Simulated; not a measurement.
# F_N in AlN (F-43m), charge 0, part 2 of 2

Aim: the structure, spin and electronic states of F_N in AlN (F-43m) with charge 0. The model is a cell of 54 host atoms with 1 N taken out and 1 F put in.

Plane-wave PAW DFT, r2SCAN; relaxation and single points of a defect supercell.

So far: Starting point; Relaxation, r2SCAN.

**3. Single point**

Level of this step: plane-wave PAW DFT, r2SCAN; single point of a neutral defect supercell on the structure relaxed with r2SCAN.

The relaxed structure is kept and the sampling changed to a 2×2×2 shifted mesh. This run also reports how far each state near the gap is spread.

The sampling is now a 2×2×2 shifted mesh.

Contents of q0.point/input.yaml:

```yaml
crystal:
  checkpoint: "../q0.relax.run"
  host: checkpoint
basis:
  ecutwfc: 500
  xc_grid: 2
hamiltonian:
  xc: r2scan
kpoints:
  mp_grid: { grid: [2, 2, 2], shift: [0.5, 0.5, 0.5] }
scf:
  occupations: { method: fermi_dirac, width: 0.01 }
  max_iter: 80
output:
  forces: true
  eigenvalues: true
  charged_corrections:
    epsilon: 4.64
    static_epsilon: 8.52
    defect_position: [0.416667, 0.416667, 0.416667]
  eigenstates: { localisation: true }
  populations: true
  band_densities: [{ bands: [v1, v1] }, { bands: [c1, c1] }]
  write_density: true
  write_potential: true
  volumetric_format: npy
  elf: true
checkpoint:
  read: "../q0.relax.run"
  write: "../q0.point.run"
  compress: false
  write_wavefunctions: false
  write_every: 100000
```

Launch:

```
dft run input.yaml --threads 4 --pin off --max-ram 7536MiB --backend cpu --events-out ev --progress --plain --runs-dir out
```

Numbers of over 12 decimals in the logs are rounded to 6 here.

The program printed:

```text
[...]
crystal.checkpoint: the structure is that of <dir>, a `relax` run, at its step 19: its result, under r2scan at a charge of 0 e; 54 atoms read, 0 with a starting moment; crystal.structure_sha256 for this input is
[...]
Crystal: 54 atoms, lattice volume = 563.217 Å³
Basis set: ecut = 500 eV, 14331 PW (Γ), exchange–correlation on 144×144×144 points (8 copies of the dense FFT grid, shifted against one another)
Bands: 163, of which v1, the nominal top of the filled ones, is band 109 counted from 1 (108 counted from 0)
Symmetry: 1 space group operations
[...]
k-points: 4 of 8 (time reversal used)
[...]
Stability of the state it starts from, as read at its close in the unpolarized treatment: not read negative (Ritz values of 1 − χ₀K, real part plus size of imaginary part, from 1.0 to 1.7, by its mixing steps under no symmetry)
[...]
SCF iter   7: F=-25487.514946 eV  HF=-25487.514946 eV  |F-HF|=4.77e-9  |Δ(HF+E_count)|=  2.91e-11  Δρ=1.70e-6  dr2=1.63e-8  dr2_τ=2.03e-9  ethr=4.59e-11  ⟨swp⟩=14.2  Hψ=4591  notcnv=0
SCF 1 converged in 7 iterations: F = -25487.514946 eV  dr2 = 1.63e-8
[...]
SCF converged after 7 iterations
Free energy (F): -25487.514946 eV
[...]
Internal energy: -25487.514946 eV  (E = F + TS)
E sigma→0 (E₀):  -25487.514946 eV
Fermi energy:    10.102881 eV
[...]
--- Forces (eV/Å), atoms counted from 1 ---
  atom   1  Al     0.03048895     0.04445922     0.03103053
  atom   2  N     -0.01714169    -0.03140754    -0.01933645
  [... 9 atoms left out ...]
  atom  12  N     -0.01032753    -0.01216135    -0.03707614
  [... 9 atoms left out ...]
  atom  22  N     -0.03125114     0.00150616    -0.03088492
  [... 1 atom left out ...]
  atom  24  N      0.01393333    -0.04029166    -0.13085889
  [... 2 atoms left out ...]
  atom  27  Al     0.01000759     0.02272804    -0.00097491
  atom  28  F      0.05139096     0.11018739     0.05191857
  atom  29  Al    -0.13619178     0.05890289     0.10701641
  [... 3 atoms left out ...]
  atom  33  Al     0.03222745    -0.04008095     0.03990590
  atom  34  N     -0.08100835    -0.00281061    -0.07899020
  [... 9 atoms left out ...]
  atom  44  N     -0.03544611    -0.01245485    -0.01129762
  atom  45  Al     0.11515800     0.05965744    -0.12916899
  [... 9 atoms left out ...]
  max |Σ_I F_I| component: 1.45e-1 eV/Å
--- Band table (eV) ---
[...]
[... further k-points left out ...]
--- Löwdin populations: 54 sites ---
  site symbol       q [e]
     0     Al      1.8723
     1      N      6.0593
  [... 9 atoms left out ...]
    11      N      6.0301
  [... 9 atoms left out ...]
    21      N      6.0534
  [... 1 atom left out ...]
    23      N      6.0631
  [... 2 atoms left out ...]
    26     Al      1.8123
    27      F      7.4655
    28     Al      2.2225
  [... 3 atoms left out ...]
    32     Al      1.8305
    33      N      6.0533
  [... 9 atoms left out ...]
    43      N      6.0301
    44     Al      2.2224
  [... 9 atoms left out ...]
  spilling = 0.008358 (of n_electrons = 218.000000)
--- Band densities, each state counted as filled ---
  window                                       electrons  max residual (eV)  cut levels
  bands: [v1, v1]                               2.000000             2.6e-9           0
  bands: [c1, c1]                               2.000000             1.9e-4           0
```

Run time: 45 s. Hardware: 4 threads of Arm Neoverse V1, shared host; peak memory 2.5 GiB; 2.9 min of CPU time.

Under r2SCAN at a 2×2×2 shifted mesh the largest force component on this structure is 0.14 eV/Å, so it isn't at rest in these settings.

States next to the filling edge at the first k-point, on the run's own zero (eigenstates.tsv). The participation number counts the atoms that a state is spread over, of 54; bands count from 0.

```csv
spin,band,energy (eV),occupation,participation,largest share on,share
both,103,6.355,2.00,29.0,N24,0.06
both,104,6.394,2.00,31.2,N26,0.05
both,105,6.411,2.00,32.0,N54,0.06
both,106,6.596,2.00,30.3,N52,0.06
both,107,6.624,2.00,28.7,N54,0.06
both,108,9.000,2.00,7.6,Al29,0.23
both,109,11.570,0.00,42.9,Al27,0.06
both,110,11.809,0.00,44.8,Al33,0.04
both,111,11.893,0.00,50.3,Al21,0.03
both,112,11.963,0.00,44.7,Al27,0.05
both,113,12.298,0.00,40.9,Al33,0.07
```

Under r2SCAN at the first k-point of a 2×2×2 shifted mesh, the highest filled state is spread over 8 of 54 atoms, and the lowest empty one, 2.57 eV above it, is spread over 43 of 54 atoms.

Valence electrons by atom (Löwdin), nearest atoms first, with the excess over far atoms of the same element, which can also hold differences between inequivalent host sites (the log counts sites from 0):

```csv
atom,distance from the centre (Å),electrons,excess
F28,1.13,7.466,-
Al29,1.86,2.223,0.348
Al45,1.86,2.222,0.348
Al33,2.11,1.831,-0.044
Al27,2.16,1.812,-0.062
N12,3.02,6.030,-0.031
N44,3.02,6.030,-0.031
N22,3.09,6.053,-0.007
```

Smooth density of the highest filled band in the ac plane at fractional y = 0.417, through the centre, with atoms of N within 0.45 Å of it.

Ten steps, logarithmic in the rise over the least value, from '_' (0.00 Å⁻³) to '@' (0.16 Å⁻³), each cell a mean:
```
______________........::::..____________..------::..
::..__________::--==--::..________________..::::::::
--::__________..==++++==::..________________..::::--
====::__________::++##**==::__________________..::--
==**==..........::==##%%++--..________..________..::
--++++==--....::==**####++::__________....________..
__..++##++::....--++%%@@##--__________..____________
__..==**++::..::::::++####==::..____________________
__....::::..--==++++==------::....__________________
__________..==**##%%%%##++--........________________
__________::==**%%@@@@@@%%**==....::..__....________
..__..____..--++##%%@@@@@@%%**--::====..--::::____..
--::::::......::==##%%@@@@@@%%**::**##++**++==::..::
==++====::....__::--**%%@@@@@@##==++@@@@%%##**==::::
--==--==--....__==++--**%%@@@@%%++--##%%**##**++--..
..::::..........::++++::**%%@@%%**::==++==--++++--..
______________......::..==**####++--..----__::----..
________________....____::==++**==::........__......
__________________........::----::........__________
________________..::::....__..__..--==--..__________
__..______________::==--::______..++##**::__________
__....____________::====::..____..--**++==::..______
____....__________::++++::______......--**++--..____
______..__________..--==--..__________..==++==--..__
```
Columns run along a (9.3 Å), rows up along c (9.3 Å). Atoms in or near the plane, at fractional coordinates: N at (0.08, 0.08), N at (0.08, 0.42), N at (0.09, 0.75), N at (0.42, 0.08), N at (0.42, 0.75), N at (0.75, 0.09), N at (0.75, 0.42), N at (0.75, 0.75).

Smooth density of the lowest empty band in the ac plane at fractional y = 0.417, through the centre, with atoms of N within 0.45 Å of it.

Ten steps, logarithmic in the rise over the least value, from '0' (0.04 × 1e-2 Å⁻³) to '9' (2.01 × 1e-2 Å⁻³), each cell a mean:
```
75313456665313566653333567
66422455554300356544333456
55433344444321234432334445
33322333334332222344333433
45542221356643332467742333
47775222479863333478862333
36897444469974244357763344
43576445546774245434553455
64344346654233345543333466
65333445676544444443322456
65334455677766543223332245
55313455567777643443332113
57752444345677652687542101
67986333223567762699753334
67897432243357775479754455
55566532244246776556643456
54324443222235666643223556
54445554322345555543223455
43356665443345543343223445
54345664466434443565323334
57633554379732333688632321
47763343269962332588643442
46775344467775554357644565
64455455566655666534533577
```
Columns run along a (9.3 Å), rows up along c (9.3 Å). Atoms in or near the plane, at fractional coordinates: N at (0.08, 0.08), N at (0.08, 0.42), N at (0.09, 0.75), N at (0.42, 0.08), N at (0.42, 0.75), N at (0.75, 0.09), N at (0.75, 0.42), N at (0.75, 0.75).

Electrostatic potential energy in the ac plane at fractional y = 0.417, through the centre, with atoms of N within 0.45 Å of it. With pseudopotentials it is smooth inside the atoms' cores, unlike the true potential.

Values in eV, 13 rows by 16 columns, each cell a mean:
```
 -6   5  10   6  -5  -7   2   9   9   0  -8  -3   8  10   3  -8
  1   6  11  11   7   1   3  10  11  10   4   2   8  11  10   5
-10 -27   2  11  10  -2 -33 -11   9  10   6 -28 -22   7  10   9
 -4 -39 -27   5   1   1 -26 -34   0   0   0 -15 -39  -8   2   0
 -5   3   3   6  -5  -7   1   5   7  -3  -8  -2   5   7   1  -8
 -2   5  11  11   5  -2   1   9  11   7   0   0   8  11   9   2
-12  -8   9  11  10   9  10  11  11  11   6 -15  -6  10  11   9
-21 -48 -10   7   6   4  10  11   8   2   3 -26 -46  -5   5   5
 -2  -6  -2   1  -6  -8   0  10   6  -5  -7   0  -5   1  -2  -7
 -5   5  10   5  -5  -6   4  10  10   4  -3   1   9  11   6  -4
 -1   3  10  10   8   2   2  10  11  11   6  -5   6  11  11   8
-20 -43  -7   8   8  -5 -40 -17   8   7   3 -37 -36   4   8   8
 -2 -23 -15   2  -4  -1 -19 -28   1  -3  -3  -5 -20  -1  -1  -5
```
Columns run along a (9.3 Å; values clipped at the 3rd and 97th percentile), rows up along c (9.3 Å). Atoms in or near the plane, at fractional coordinates: N at (0.08, 0.08), N at (0.08, 0.42), N at (0.09, 0.75), N at (0.42, 0.08), N at (0.42, 0.75), N at (0.75, 0.09), N at (0.75, 0.42), N at (0.75, 0.75).

From the caveats of place-levels on the r2SCAN run of this state at a 2×2×2 shifted mesh, each cut to its opening words:

- charge 0: its alignment with the host at atomic sites is doubtful: the mean over the far sites moves by +0.0546 eV from their farther parts to their nearer, more than [...]

**4. Summary of results**

* charge: 0
* total moment: none, the run has no spin polarisation
* energy gained in the first finished relaxation of this state as set up: 3.48 eV, from the randomly displaced start
* largest displacement from the ideal sites: 1.13 Å
* neighbours of F28: Al 1.73, Al 1.74, N 2.49, N 2.49, N 2.51, N 2.51 Å
* move of F28 off its site: 1.13 Å
* highest filled state at the first k-point: spread over 8 of 54 atoms
* lowest empty state at the first k-point: 2.57 eV above it, spread over 43 of 54 atoms

What this shows: At charge 0 the cell relaxes by 3.48 eV from its start (a figure that depends in part on that start) in its first finished relaxation; after the last one (r2SCAN) atoms stand up to 1.13 Å from the ideal sites; at the first k-point the highest filled state is spread over 8 of 54 atoms and the lowest empty one lies 2.57 eV above it. place-levels (r2SCAN) holds charge 0 at 0 μB, and puts (+1/0) at 3.24 eV and (0/−1) at 4.45 eV above the valence top, with a gap of 3.93 eV. The energy fell by 3.477 eV from the randomly displaced start; against the sites as typed, F28 ends farthest off, by 1.13 Å. F28 ends 1.13 Å from where it was put, so the defect's name tells the start alone. Limits: r2SCAN makes the gap too small and tends to spread out bound carriers; force components of up to 0.14 eV/Å remain in a run at the final settings.

[Logs are printed without paths, hosts, clocks, repeated set-up lines and the standing remarks that a program may print on its own settings, such as how far it seeks lower states.]

[Hosts, paths, dates, database ids (printed as entryN), source tags and the programs' standing remarks are cut or masked in the printed files.]

[A defect's name tells the site on which it was built; relaxed atoms can leave that site.]

[For some hosts the program warned that the k-mesh of the response run may be too coarse for force constants and the static dielectric constant; such warnings are not shown here.]
